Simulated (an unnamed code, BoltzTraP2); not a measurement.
**Strain and the band edges of AgBr**

Aim: how do the band edges of AgBr move and split under small strains? The cell was relaxed beforehand at this level; its volume lies 2.3 % over that of the starting entry.

Program: the unnamed code. Level of theory: DFT PBEsol+D3(BJ), scalar-relativistic, plane waves, PAW. Results are calculated unless marked as measured.

The database entry behind the starting cell lists a pressure of 9.0 GPa, so it need not match the best structure at ambient conditions.

## 1. Starting point

It takes space group P2_1/m (No. 11, monoclinic). The conventional cell has a = 3.946 Å, b = 3.924 Å, c = 5.524 Å, α = 90.00°, β = 99.80°, γ = 90.00°. Nearest to Ag lie 6 Br at 2.77 to 2.90 Å and 2 Ag at 2.97 Å. Br has 6 Ag at 2.77 to 2.90 Å nearest. Farther neighbours and most contacts between anions are not listed.

## 2. Tighter thresholds

The runs that follow take small differences, which need a base closer to rest than an ordinary relaxation gives.

File input.yaml:

```yaml
crystal:
  lattice:
    - [3.9454559984, 0.0, -0.0849985795]
    - [0.0, 3.923558885, 0.0]
    - [-0.8225381625, 0.0, 5.4624130947]
  atoms:
    - { symbol: Ag, position: [0.1486820177, 0.25, 0.1911130339] }
    - { symbol: Ag, position: [0.8513179823, 0.75, 0.8088869661] }
    - { symbol: Br, position: [0.3152621804, 0.25, 0.7230877069] }
    - { symbol: Br, position: [0.6847378196, 0.75, 0.2769122931] }
kpoints:
  mp_grid: { grid: [10, 10, 8] }
hamiltonian:
  xc: pbesol
  dispersion: d3bj
scf:
  occupations: { method: fixed }
output:
  forces: true
  stress: true
  eigenvalues: true
relax:
  adjacent_minimum: "off"
  f_tol: 0.001
  max_steps: 60
  cell: { stress_tol: 0.01 }
```

Started as:

```sh
> dft run input.yaml --threads 2 --pin off --max-ram 5120MiB --backend cpu --events-out ev --progress --plain --runs-dir out
```

Numbers of over 12 decimals in the logs are rounded to 6 here.

The log of the run:

```text
Engine: dft, x86_64-unknown-linux-gnu
Pseudopotentials: kind: paw
Pseudopotential: Ag, paw, valence charge 19, recommended cutoff 420 eV (normal), Ag.paw
Pseudopotential: Br, paw, valence charge 7, recommended cutoff 420 eV (normal), Br.paw
Functional definition: PBEsol
  exchange = pbesol_x
  correlation = pbesol_c
Crystal: 4 atoms, lattice volume = 84.285 Å³
[...]
cell:  # Å, volume = 84.2787 Å³
    - [3.948350, 0.0, -0.085596]
    - [0.0, 3.921405, 0.0]
    - [-0.823996, 0.0, 5.461143]
  atoms:
    - { symbol: Ag, position: [0.148685, 0.250000, 0.191249] }
    - { symbol: Ag, position: [0.851315, 0.750000, 0.808751] }
    - { symbol: Br, position: [0.315314, 0.250000, 0.723148] }
    - { symbol: Br, position: [0.684686, 0.750000, 0.276852] }
[key lines of the parts left out:]
SCF converged after 5 iterations
Free energy (F): -20519.861472 eV
Fermi energy:    9.775888 eV
P = ⅓ Tr σ = -0.0033 GPa (-0.033 kbar)
```

The job ended after 51 s (2 threads of Intel Xeon Platinum 8488C (Sapphire Rapids), shared host; peak memory 0.76 GiB).

Little changed from the start: no atom moved by 0.005 Å and no cell edge by 0.1 %.

Numbers from this step:

* free energy: -20519.8615 eV
* pressure: -0.003273 GPa
* energy per atom: -5129.9654 eV
* volume per atom: 21.07 Å³
* VBM k: -0.5, 0, -0.5
* CBM k: 0, 0, 0
* gap on the ground-state mesh: 0.5177 eV
* direct gap on the ground-state mesh: 1.813 eV

## 3. Curvature at the band edges

The curvature is taken from levels at small steps around each extremum, in 13 directions and at two step lengths.

File input.yaml:

```yaml
crystal:
  lattice:
    - [3.9483504683, 0.0, -0.0855959333]
    - [0.0, 3.9214052361, 0.0]
    - [-0.8239959836, 0.0, 5.4611429104]
  atoms:
    - { symbol: Ag, position: [0.1486847856, 0.25, 0.1912493743] }
    - { symbol: Ag, position: [0.8513152144, 0.75, 0.8087506257] }
    - { symbol: Br, position: [0.3153138483, 0.25, 0.723148496] }
    - { symbol: Br, position: [0.6846861517, 0.75, 0.276851504] }
kpoints:
  mp_grid: { grid: [10, 10, 8] }
hamiltonian:
  xc: pbesol
  dispersion: d3bj
scf:
  occupations: { method: gaussian, width: 0.01 }
  n_extra_bands: 10
output:
  eigenvalues: true
  eigenstates:
    kpoints:
      - [0.0, 0.0, 0.0]
      - [0.005027196, 0.0, -0.001049144]
      - [0.0, 0.004992888, 0.0]
      - [-0.000108984, 0.0, 0.006953343]
      - [0.003554764, 0.003530505, -0.000741857]
      - [0.003554764, -0.003530505, -0.000741857]
      - [0.003477701, 0.0, 0.004174899]
      - [0.003631828, 0.0, -0.005658613]
      [... 151 more points cut here ...]
checkpoint:
  read: start.run
  write: ck
  compress: false
  write_wavefunctions: false
  write_every: 100000
```

The log of the run:

```text
Warning: checkpoint.read: basis.xc_grid differs: saved 2, current 1 (points along each axis for each point of the dense box; where the key is left out runs that use forces, runs that use the stress, dielectric runs by a finite field, finite-displacement phonons, runs of phonons.displacement_patterns under a GGA or a meta-GGA, phonons by method: dfpt, dielectric runs by the response, runs on support functions, runs on [...]
[...]
--- Band table (eV; the first three rows and the last of 252) ---
  k-point 0: bands = [... 22 lower, 7.9251, 7.9346, 8.4261, 8.4802, 10.2936, 12.0930, 16.6269, 18.0064, ... 6 higher]
  k-point 1: bands = [... 22 lower, 7.8203, 7.9708, 8.4759, 8.4824, 10.6437, 12.2240, 16.6492, 17.8670, ... 6 higher]
  k-point 2: bands = [... 22 lower, 7.7016, 7.9410, 8.4907, 8.5026, 11.5036, 12.5592, 16.7090, 17.3329, ... 6 higher]
  k-point 251: bands = [... 22 lower, 7.6035, 7.6035, 8.4254, 8.4254, 13.2271, 13.2271, 16.7173, 16.7173, ... 6 higher]
[key lines of the parts left out:]
SCF converged after 2 iterations
Free energy (F): -20519.861503 eV
Fermi energy:    10.034739 eV
```

The job ended after 14 s (2 threads; peak memory 0.74 GiB).

This step gave:

```yaml
gap: 0.5177 eV
least_direct_gap_at_the_extrema: 1.813 eV
```

Principal masses from central differences at 0.008 and 0.03 1/Å; none where several bands meet, where no mass tensor could be fitted or where the gap at the point is too small for a parabola. Band extrema:

```
      band             point      k1      k2      k3  valleys in the zone  degeneracy  E - E_VBM (eV)  direct gap there (eV)  m1 (m_e)  m2 (m_e)  m3 (m_e)  DOS mass of one valley (m_e)  conductivity mass (m_e)  non-parabolicity (1/eV)
conduction                 Γ       0       0       0                    1           1          0.5177                  1.813     0.164     0.168     0.251                         0.191                    0.187                        -
   valence                 A    -0.5       0    -0.5                    1           1               0                  2.513     0.284     0.452      14.6                          1.23                    0.517                        -
   valence  (0.28,0.13,0.39)  0.2767  0.1306  0.3918                    4           1         -0.0333                  3.099     0.303     0.534      9.69                          1.16                    0.569                        -
```

The refined gap is 0.518 eV, within a few meV of the value on the ground-state mesh.

## 4. Strained cell: uniform, +0.5 %

Uniform scaling of the cell gives the volume potentials and the stiffness against it.

The cell differs from the one that the last finished run ended in (a 3.949 → 3.969 Å, b 3.921 → 3.941 Å, c 5.523 → 5.551 Å).

File input.yaml:

```yaml
crystal:
  lattice:
    - [3.9680922207, 0.0, -0.086023913]
    - [0.0, 3.9410122623, 0.0]
    - [-0.8281159636, 0.0, 5.488448625]
  atoms:
    - { symbol: Ag, position: [0.1486847856, 0.25, 0.1912493743] }
    - { symbol: Ag, position: [0.8513152144, 0.75, 0.8087506257] }
    - { symbol: Br, position: [0.3153138483, 0.25, 0.723148496] }
    - { symbol: Br, position: [0.6846861517, 0.75, 0.276851504] }
kpoints:
  mp_grid: { grid: [8, 8, 6] }
hamiltonian:
  xc: pbesol
  dispersion: d3bj
scf:
  occupations: { method: gaussian, width: 0.01 }
  n_extra_bands: 7
output:
  forces: true
  stress: true
  eigenvalues: true
  eigenstates: { kpoints: [[0.0, 0.0, 0.0], [0.5, 0.0, 0.5]] }
  write_potential: true
  volumetric_format: npy
relax:
  adjacent_minimum: "off"
  f_tol: 0.002
  max_steps: 30
```

The log of the run:

```text
[...]
--- Relaxed structure (4 steps of the walk, 4 accepted, 0 SCFs on fresh bases) ---
  F+E_penalty+E_count = -20519.85792662 eV   max|allowed force component| = 1.405e-3 eV/Å
  atoms:
    - { symbol: Ag, position: [0.150557, 0.250000, 0.191763] }
    - { symbol: Ag, position: [0.849443, 0.75, 0.808237] }
    - { symbol: Br, position: [0.312854, 0.250000, 0.724069] }
    - { symbol: Br, position: [0.687146, 0.75, 0.275931] }
[key lines of the parts left out:]
SCF converged after 4 iterations
Free energy (F): -20519.857927 eV
Fermi energy:    9.765777 eV
P = ⅓ Tr σ = -0.8569 GPa (-8.569 kbar)
```

Run time: 23 s. Hardware: 2 threads; peak memory 0.57 GiB.

Step by step:

```
step  energy less that of the first step (eV)  largest force component (eV/Å)
   1                                   0.0000                          0.0287
   2                                  -0.0003                          0.0206
   3                                  -0.0004                          0.0048
   4                                  -0.0004                          0.0014
```

Forces are held to the 4 operations that the run works with; a distortion that breaks them can't arise in this run.

The atoms that moved most (Å):

```
atom      dx     dy      dz  length
 Br4   0.011  0.000  -0.005   0.012
 Br3  -0.011  0.000   0.005   0.012
 Ag2  -0.007  0.000  -0.003   0.007
 Ag1   0.007  0.000   0.003   0.007
```

Final coordinates:

```xyz
4
Lattice="3.9681 0.0000 -0.0860 0.0000 3.9410 0.0000 -0.8281 0.0000 5.4884" Properties=species:S:1:pos:R:3 pbc="T T T"
Ag    0.4386    0.9853    1.0395
Ag    2.7014    2.9558    4.3629
Br    0.6418    0.9853    3.9471
Br    2.4982    2.9558    1.4553
```

From the run's Fermi level; bands 1 to 26 are filled. Levels at the listed points:

```
 k1  k2   k3  band 24 (eV)  band 25 (eV)  band 26 (eV)  band 27 (eV)  band 28 (eV)  band 29 (eV)
  0   0    0        -2.067        -1.563        -1.534        0.2582         2.042          6.61
0.5   0  0.5       -0.5796       -0.4093       -0.2582           2.3         4.433         5.522
```

The pressure is -0.86 GPa.

## 5. Strained cell: uniform, -0.5 %

The opposite sign, so that central differences cancel the even orders.

The cell differs from the one that the last finished run ended in (a 3.969 → 3.930 Å, b 3.941 → 3.902 Å, c 5.551 → 5.495 Å).

Changes to input.yaml since step 4:

```diff
@@ -2,5 +2,5 @@
   lattice:
-    - [3.9680922207, 0.0, -0.086023913]
-    - [0.0, 3.9410122623, 0.0]
-    - [-0.8281159636, 0.0, 5.488448625]
+    - [3.928608716, 0.0, -0.0851679537]
+    - [0.0, 3.9017982099, 0.0]
+    - [-0.8198760037, 0.0, 5.4338371959]
   atoms:
```

The log of the run:

```text
[...]
Crystal: 4 atoms, lattice volume = 83.021 Å³
Basis set: ecut = 420 eV, 1633 PW (Γ), exchange–correlation on 54×54×80 points (8 copies of the dense FFT grid, shifted against one another)
Bands: 33, of which v1, the nominal top of the filled ones, is band 26 counted from 1 (25 counted from 0)
Symmetry: 4 space group operations
[...]
--- Relaxed structure (4 steps of the walk, 4 accepted, 0 SCFs on fresh bases) ---
  F+E_penalty+E_count = -20519.85775893 eV   max|allowed force component| = 1.596e-3 eV/Å
  atoms:
    - { symbol: Ag, position: [0.147072, 0.25, 0.190723] }
    - { symbol: Ag, position: [0.852928, 0.75, 0.809277] }
    - { symbol: Br, position: [0.317410, 0.25, 0.722223] }
    - { symbol: Br, position: [0.682590, 0.75, 0.277777] }
[key lines of the parts left out:]
SCF converged after 4 iterations
Free energy (F): -20519.857759 eV
Fermi energy:    10.310781 eV
P = ⅓ Tr σ = 0.9398 GPa (9.398 kbar)
```

Wall time 22 s (2 threads); peak memory 0.56 GiB; 44 s of CPU time.

The steps of the relaxation:

```
step  energy less that of the first step (eV)  largest force component (eV/Å)
   1                                   0.0000                          0.0312
   2                                  -0.0002                          0.0310
   3                                  -0.0003                          0.0028
   4                                  -0.0003                          0.0016
```

Forces are held to the 4 operations that the run works with; a distortion that breaks them can't arise in this run.

The atoms that moved most (Å):

```
atom      dx     dy      dz  length
 Br3   0.009  0.000  -0.005   0.010
 Br4  -0.009  0.000   0.005   0.010
 Ag1  -0.006  0.000  -0.003   0.007
 Ag2   0.006  0.000   0.003   0.007
```

The relaxed structure:

```
Ag Br
1.0
     3.92861    0.00000   -0.08517
     0.00000    3.90180    0.00000
    -0.81988    0.00000    5.43384
Ag Br
2 2
Direct
  0.14707 0.25000 0.19072
  0.85293 0.75000 0.80928
  0.31741 0.25000 0.72222
  0.68259 0.75000 0.27778
```

From the run's Fermi level; bands 1 to 26 are filled. Levels at the listed points:

```
 k1  k2   k3  band 24 (eV)  band 25 (eV)  band 26 (eV)  band 27 (eV)  band 28 (eV)  band 29 (eV)
  0   0    0        -2.118        -1.656        -1.575        0.2608         2.071          6.57
0.5   0  0.5       -0.6298       -0.4382       -0.2608         2.208         4.471         5.482
```

The pressure is 0.94 GPa.

## 6. Strained cell: along x, +0.5 %

A stretch along x gives the potentials and stresses for that axis.

The cell differs from the one that the last finished run ended in (a 3.930 → 3.969 Å, b 3.902 → 3.921 Å, c 5.495 → 5.524 Å).

Changes to input.yaml since step 5:

```diff
@@ -2,5 +2,5 @@
   lattice:
-    - [3.928608716, 0.0, -0.0851679537]
-    - [0.0, 3.9017982099, 0.0]
-    - [-0.8198760037, 0.0, 5.4338371959]
+    - [3.9680922207, 0.0, -0.0855959333]
+    - [0.0, 3.9214052361, 0.0]
+    - [-0.8281159636, 0.0, 5.4611429104]
   atoms:
```

The log of the run:

```text
[...]
Crystal: 4 atoms, lattice volume = 84.700 Å³
Basis set: ecut = 420 eV, 1681 PW (Γ), exchange–correlation on 54×54×80 points (8 copies of the dense FFT grid, shifted against one another)
Bands: 33, of which v1, the nominal top of the filled ones, is band 26 counted from 1 (25 counted from 0)
Symmetry: 4 space group operations
[...]
--- Relaxed structure (3 steps of the walk, 3 accepted, 0 SCFs on fresh bases) ---
  F+E_penalty+E_count = -20519.86089382 eV   max|allowed force component| = 1.073e-3 eV/Å
  atoms:
    - { symbol: Ag, position: [0.149551, 0.25, 0.191534] }
    - { symbol: Ag, position: [0.850449, 0.75, 0.808466] }
    - { symbol: Br, position: [0.314195, 0.25, 0.723360] }
    - { symbol: Br, position: [0.685805, 0.75, 0.276640] }
[key lines of the parts left out:]
SCF converged after 4 iterations
Free energy (F): -20519.860894 eV
Fermi energy:    9.938513 eV
P = ⅓ Tr σ = -0.3005 GPa (-3.005 kbar)
```

Wall time 17 s (2 threads); peak memory 0.57 GiB.

Hardly anything moved in the relaxation; the energy changed by under 0.2 meV an atom.

From the run's Fermi level; bands 1 to 26 are filled. Levels at the listed points:

```
 k1  k2   k3  band 24 (eV)  band 25 (eV)  band 26 (eV)  band 27 (eV)  band 28 (eV)  band 29 (eV)
  0   0    0        -2.096        -1.591        -1.536        0.2617         2.064         6.594
0.5   0  0.5       -0.5789       -0.4217       -0.2617         2.275         4.467          5.53
```

## 7. Strained cell: along x, -0.5 %

The opposite sign, so that central differences cancel the even orders.

The cell differs from the one that the last finished run ended in (a 3.969 → 3.930 Å; other edges change by under 0.2 %).

Changes to input.yaml since step 6:

```diff
@@ -2,5 +2,5 @@
   lattice:
-    - [3.9680922207, 0.0, -0.0855959333]
+    - [3.928608716, 0.0, -0.0855959333]
     - [0.0, 3.9214052361, 0.0]
-    - [-0.8281159636, 0.0, 5.4611429104]
+    - [-0.8198760037, 0.0, 5.4611429104]
   atoms:
```

The log of the run:

```text
[...]
Crystal: 4 atoms, lattice volume = 83.857 Å³
Basis set: ecut = 420 eV, 1653 PW (Γ), exchange–correlation on 54×54×80 points (8 copies of the dense FFT grid, shifted against one another)
Bands: 33, of which v1, the nominal top of the filled ones, is band 26 counted from 1 (25 counted from 0)
Symmetry: 4 space group operations
[...]
--- Relaxed structure (3 steps of the walk, 3 accepted, 0 SCFs on fresh bases) ---
  F+E_penalty+E_count = -20519.86088956 eV   max|allowed force component| = 1.944e-3 eV/Å
  atoms:
    - { symbol: Ag, position: [0.147907, 0.25, 0.190898] }
    - { symbol: Ag, position: [0.852093, 0.75, 0.809102] }
    - { symbol: Br, position: [0.316297, 0.25, 0.722874] }
    - { symbol: Br, position: [0.683703, 0.75, 0.277126] }
[key lines of the parts left out:]
SCF converged after 5 iterations
Free energy (F): -20519.860890 eV
Fermi energy:    10.131923 eV
P = ⅓ Tr σ = 0.3065 GPa (3.065 kbar)
```

The job ended after 18 s (2 threads; peak memory 0.56 GiB).

No atom moved by 0.005 Å in the relaxation.

From the run's Fermi level; bands 1 to 26 are filled. Levels at the listed points:

```
 k1  k2   k3  band 24 (eV)  band 25 (eV)  band 26 (eV)  band 27 (eV)  band 28 (eV)  band 29 (eV)
  0   0    0        -2.101        -1.626        -1.572        0.2564         2.052          6.59
0.5   0  0.5       -0.6301       -0.4246       -0.2564         2.232          4.44         5.475
```

## 8. Strained cell: along y, +0.5 %

A stretch along y gives the potentials and stresses for that axis.

The cell differs from the one that the last finished run ended in (a 3.930 → 3.949 Å, b 3.921 → 3.941 Å).

Changes to input.yaml since step 7:

```diff
@@ -2,5 +2,5 @@
   lattice:
-    - [3.928608716, 0.0, -0.0855959333]
-    - [0.0, 3.9214052361, 0.0]
-    - [-0.8198760037, 0.0, 5.4611429104]
+    - [3.9483504683, 0.0, -0.0855959333]
+    - [0.0, 3.9410122623, 0.0]
+    - [-0.8239959836, 0.0, 5.4611429104]
   atoms:
```

The log of the run:

```text
[...]
Crystal: 4 atoms, lattice volume = 84.700 Å³
Basis set: ecut = 420 eV, 1677 PW (Γ), exchange–correlation on 54×54×80 points (8 copies of the dense FFT grid, shifted against one another)
Bands: 33, of which v1, the nominal top of the filled ones, is band 26 counted from 1 (25 counted from 0)
Symmetry: 4 space group operations
[...]
--- Relaxed structure (3 steps of the walk, 3 accepted, 0 SCFs on fresh bases) ---
  F+E_penalty+E_count = -20519.86090913 eV   max|allowed force component| = 8.538e-4 eV/Å
  atoms:
    - { symbol: Ag, position: [0.148764, 0.250000, 0.191505] }
    - { symbol: Ag, position: [0.851236, 0.75, 0.808495] }
    - { symbol: Br, position: [0.314594, 0.250000, 0.723437] }
    - { symbol: Br, position: [0.685406, 0.75, 0.276563] }
[key lines of the parts left out:]
SCF converged after 4 iterations
Free energy (F): -20519.860909 eV
Fermi energy:    9.942633 eV
P = ⅓ Tr σ = -0.2956 GPa (-2.956 kbar)
```

Elapsed: 17 s, on 2 threads; peak memory 0.57 GiB; 33 s of CPU time.

From the run's Fermi level; bands 1 to 26 are filled. Levels at the listed points:

```
 k1  k2   k3  band 24 (eV)  band 25 (eV)  band 26 (eV)  band 27 (eV)  band 28 (eV)  band 29 (eV)
  0   0    0        -2.078        -1.596        -1.553        0.2612          2.05         6.588
0.5   0  0.5       -0.5902       -0.4222       -0.2612         2.276         4.433         5.502
```

## 9. Strained cell: along y, -0.5 %

The opposite sign, so that central differences cancel the even orders.

The cell differs from the one that the last finished run ended in (b 3.941 → 3.902 Å).

Changes to input.yaml since step 8:

```diff
@@ -3,3 +3,3 @@
     - [3.9483504683, 0.0, -0.0855959333]
-    - [0.0, 3.9410122623, 0.0]
+    - [0.0, 3.9017982099, 0.0]
     - [-0.8239959836, 0.0, 5.4611429104]
```

The log of the run:

```text
[...]
Crystal: 4 atoms, lattice volume = 83.857 Å³
Basis set: ecut = 420 eV, 1657 PW (Γ), exchange–correlation on 54×54×80 points (8 copies of the dense FFT grid, shifted against one another)
Bands: 33, of which v1, the nominal top of the filled ones, is band 26 counted from 1 (25 counted from 0)
Symmetry: 4 space group operations
[...]
--- Relaxed structure (4 steps of the walk, 4 accepted, 0 SCFs on fresh bases) ---
  F+E_penalty+E_count = -20519.86090172 eV   max|allowed force component| = 1.487e-3 eV/Å
  atoms:
    - { symbol: Ag, position: [0.148792, 0.25, 0.190954] }
    - { symbol: Ag, position: [0.851208, 0.75, 0.809046] }
    - { symbol: Br, position: [0.315679, 0.25, 0.722746] }
    - { symbol: Br, position: [0.684321, 0.75, 0.277254] }
[key lines of the parts left out:]
SCF converged after 2 iterations
Free energy (F): -20519.860902 eV
Fermi energy:    10.127927 eV
P = ⅓ Tr σ = 0.3041 GPa (3.041 kbar)
```

It took 21 s on 2 threads; peak memory 0.56 GiB.

From the run's Fermi level; bands 1 to 26 are filled. Levels at the listed points:

```
 k1  k2   k3  band 24 (eV)  band 25 (eV)  band 26 (eV)  band 27 (eV)  band 28 (eV)  band 29 (eV)
  0   0    0        -2.119        -1.624        -1.555        0.2572         2.066         6.593
0.5   0  0.5       -0.6173       -0.4239       -0.2572          2.23         4.472         5.505
```

(Part 1 of 2 ends here.)

[Launcher and loader lines and one remark on files are left out of these logs.]

[Logs are printed without paths, hosts, clocks, repeated set-up lines and the standing remarks that a program may print on its own settings, such as how far it seeks lower states.]

[Hosts, paths, dates, database ids (printed as entryN), source tags and the programs' standing remarks are cut or masked in the printed files.]
